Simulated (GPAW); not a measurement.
# MgS (Niningerite): what the settings do to the optical spectrum, part 2 of 2

Settings are changed, step by step, from a base run on MgS (Niningerite).

GPAW 26.7.0; DFT, PBE, plane-wave PAW (GPAW data sets), scalar-relativistic, RPA, optical limit.

So far, electronic dielectric constant ε∞, mean over x, y and z (by symmetry where fewer were run): step 4 (dielectric function, RPA) 5.02.

## 8. Scissors of 1.6 eV

The input, df.py:

```python
from gpaw.response.df import DielectricFunction

df = DielectricFunction('full.gpw', frequencies={'type': 'nonlinear', 'domega0': 0.03, 'omega2': 8},
                        ecut=50,
                        eta=0.15,
                        nbands=36,
                        eshift=1.6,
                        txt='df.txt')
for direction in ['x']:
    df.get_dielectric_function(xc='RPA', direction=direction, filename=f'df_{direction}.csv')
```

Launch:

```console
$ OMP_NUM_THREADS=1 python df.py
```

Numbers of over 12 decimals in the logs are rounded to 6 here.

What it wrote:

```text
Using integrator: PointIntegrator
NonLinearFrequencyDescriptor(from 0.000 to 120.724 eV, 556 points)
Nonperiodic BCs:  [False False False]
Using integrator: PointIntegrator
NonLinearFrequencyDescriptor(from 0.000 to 120.724 eV, 556 points)
Nonperiodic BCs:  [False False False]

Calculating chi0 body with:
    Ground state adapter containing:
    Number of spins: 1
    Number of kpoints: 1728
    Number of irreducible kpoints: 72
    Number of completely occupied states: 8
    Number of partially occupied states: 8

    Linear response parametrization:
    q_c: [0.0, 0.0, 0.0]
[...]
Calculating chi0 optical extensions with:
    Ground state adapter containing:
    Number of spins: 1
    Number of kpoints: 1728
    Number of irreducible kpoints: 72
    Number of completely occupied states: 8
    Number of partially occupied states: 8

    Linear response parametrization:
    Number of frequency points: 556
    Planewave cutoff: 50.0
    Number of bands: 36
    Number of planewaves: 27
    Broadening (eta): 0.15
Integrating chi0 head and wings.

Symmetries of q_c:
    Direct symmetries (Uq -> q): 48
    Indirect symmetries (TUq -> q): 0
In total 48 allowed symmetries.

72 groups of equivalent kpoints. 95.833333% reduction.

Integral kind: spectral function wings
```

It took 7.8 s on 1 thread of Arm Neoverse V1, shared host; peak memory 0.22 GiB.

Read-outs, printed or worked out from the files:

- electronic dielectric constant ε∞, mean over x, y and z (by symmetry where fewer were run): 4.306
- main peak of Im epsilon, first axis: 7.835 eV

The runs together. Im ε against photon energy; read off at these points:

| photon energy (eV) | base run | scissors of 1.6 eV |
| --- | --- | --- |
| 0.00 | 0 | 0 |
| 0.50 | 0.0139 | 0.00696 |
| 1.00 | 0.0290 | 0.0143 |
| 1.50 | 0.0470 | 0.0223 |
| 2.00 | 0.0704 | 0.0317 |
| 2.50 | 0.104 | 0.0431 |
| 3.00 | 0.160 | 0.0577 |
| 3.50 | 0.307 | 0.0777 |
| 4.00 | 0.705 | 0.107 |
| 4.50 | 1.84 | 0.156 |
| 5.00 | 4.49 | 0.266 |
| 5.50 | 8.07 | 0.582 |
| 6.00 | 10.8 | 1.55 |
| 6.23 | 13.0 | 2.41 |
| 6.50 | 8.05 | 3.46 |
| 7.00 | 6.60 | 7.23 |
| 7.50 | 5.62 | 10.8 |
| 7.85 | 5.00 | 13.0 |
| 8.00 | 5.22 | 10.2 |
| 8.50 | 6.58 | 6.94 |
| 9.00 | 4.03 | 5.51 |
| 9.50 | 3.15 | 5.08 |
| 10.00 | 3.01 | 6.45 |
| 10.50 | 2.74 | 4.60 |
| 11.00 | 2.45 | 3.37 |
| 11.50 | 2.18 | 3.21 |
| 12.00 | 1.79 | 3.03 |
| 12.50 | 1.50 | 2.49 |
| 13.00 | 1.34 | 2.35 |
| 13.50 | 1.36 | 2.01 |

ε∞ goes from 5.02 to 4.31 and the main peak goes from 6.23 to 7.84 eV, at about the same cost with the bands' step included (this step alone took 7.8 s, against 7.8 s).

## 9. Scissors of 2 eV

df.py, as its differences from that of step 8:

```diff
@@ -6,3 +6,3 @@
                         nbands=36,
-                        eshift=1.6,
+                        eshift=2.0,
                         txt='df.txt')
```

Launch:

```console
$ OMP_NUM_THREADS=1 python df.py
```

What it wrote:

```text
Using integrator: PointIntegrator
NonLinearFrequencyDescriptor(from 0.000 to 120.724 eV, 556 points)
Nonperiodic BCs:  [False False False]
Using integrator: PointIntegrator
NonLinearFrequencyDescriptor(from 0.000 to 120.724 eV, 556 points)
Nonperiodic BCs:  [False False False]

Calculating chi0 body with:
    Ground state adapter containing:
    Number of spins: 1
    Number of kpoints: 1728
    Number of irreducible kpoints: 72
    Number of completely occupied states: 8
    Number of partially occupied states: 8

    Linear response parametrization:
    q_c: [0.0, 0.0, 0.0]
[...]
Calculating chi0 optical extensions with:
    Ground state adapter containing:
    Number of spins: 1
    Number of kpoints: 1728
    Number of irreducible kpoints: 72
    Number of completely occupied states: 8
    Number of partially occupied states: 8

    Linear response parametrization:
    Number of frequency points: 556
    Planewave cutoff: 50.0
    Number of bands: 36
    Number of planewaves: 27
    Broadening (eta): 0.15
Integrating chi0 head and wings.

Symmetries of q_c:
    Direct symmetries (Uq -> q): 48
    Indirect symmetries (TUq -> q): 0
In total 48 allowed symmetries.

72 groups of equivalent kpoints. 95.833333% reduction.

Integral kind: spectral function wings
```

The job ended after 7.8 s (1 thread; peak memory 0.22 GiB).

This step gave:

* electronic dielectric constant ε∞, mean over x, y and z (by symmetry where fewer were run): 4.168
* main peak of Im epsilon, first axis: 8.236 eV

The runs together. The Im ε by photon energy; read off at these points:

| photon energy (eV) | base run | scissors of 2 eV |
| --- | --- | --- |
| 0.00 | 0 | 0 |
| 0.50 | 0.0139 | 0.00600 |
| 1.00 | 0.0290 | 0.0123 |
| 1.50 | 0.0470 | 0.0191 |
| 2.00 | 0.0704 | 0.0270 |
| 2.50 | 0.104 | 0.0363 |
| 3.00 | 0.160 | 0.0479 |
| 3.50 | 0.307 | 0.0632 |
| 4.00 | 0.705 | 0.0844 |
| 4.50 | 1.84 | 0.116 |
| 5.00 | 4.49 | 0.171 |
| 5.50 | 8.07 | 0.318 |
| 6.00 | 10.8 | 0.721 |
| 6.23 | 13.0 | 1.35 |
| 6.50 | 8.05 | 1.84 |
| 7.00 | 6.60 | 4.51 |
| 7.50 | 5.62 | 8.10 |
| 8.00 | 5.22 | 10.9 |
| 8.21 | 5.97 | 12.9 |
| 8.50 | 6.58 | 8.12 |
| 9.00 | 4.03 | 6.62 |
| 9.50 | 3.15 | 5.65 |
| 10.00 | 3.01 | 5.27 |
| 10.50 | 2.74 | 6.66 |
| 11.00 | 2.45 | 4.13 |
| 11.50 | 2.18 | 3.23 |
| 12.00 | 1.79 | 3.08 |
| 12.50 | 1.50 | 2.82 |
| 13.00 | 1.34 | 2.54 |
| 13.50 | 1.36 | 2.26 |

ε∞ goes from 5.02 to 4.17 and the main peak goes from 6.23 to 8.24 eV, at about the same cost with the bands' step included (this step alone took 7.8 s, against 7.8 s).

## 10. The ladder

Times include the step that made the bands; memory is that of the last step alone.

Times are for 1 thread of Arm Neoverse V1, shared host. The series side by side:

| no. | run | electronic dielectric constant ε∞, mean over x, y and z (by symmetry where fewer were run) | main peak of Im epsilon, first axis (eV) | time | memory (GiB) |
| --- | --- | --- | --- | --- | --- |
| 1 | dielectric function, RPA | 5.021 | 6.234 | 70 s | 0.22 |
| 2 | scissors of 0.4 eV | 4.812 | 6.637 | 70 s | 0.22 |
| 3 | scissors of 0.8 eV | 4.625 | 7.035 | 70 s | 0.22 |
| 4 | scissors of 1.2 eV | 4.457 | 7.434 | 70 s | 0.22 |
| 5 | scissors of 1.6 eV | 4.306 | 7.835 | 70 s | 0.22 |
| 6 | scissors of 2 eV | 4.168 | 8.236 | 70 s | 0.22 |

## 11. What came out

```yaml
electronic_dielectric_constant_eps_infinity_mean_over_x_y_and_z_by_symmetry_where_fewer_were_run_rpa: 5.02
main_peak_of_im_epsilon_first_axis: 6.23 eV
```

In words: ε∞ moves most in “scissors of 2 eV” (-17 %), “scissors of 1.6 eV” (-14 %) and “scissors of 1.2 eV” (-11 %). On the mesh the gap is 2.79 eV and the least direct gap 3.72 eV, so on this mesh the band edges lie at different points. Across the runs of step 10 the electronic dielectric constant ε∞, mean over x, y and z (by symmetry where fewer were run) runs from 4.17 (scissors of 2 eV) to 5.02 (dielectric function, RPA). Excitons and phonon-assisted transitions are missing; PBE gaps are as a rule too small, which pulls the onset down and ε∞ up. The sum runs over mesh points, so small or evenly spaced maxima can still be ripples of the mesh.

[Machine, clock and banner lines and Python warnings are left out of the logs.]

[Logs are printed without paths, hosts, clocks, repeated set-up lines and the standing remarks that a program may print on its own settings, such as how far it seeks lower states.]

[Hosts, paths, dates, database ids (printed as entryN), source tags and the programs' standing remarks are cut or masked in the printed files.]
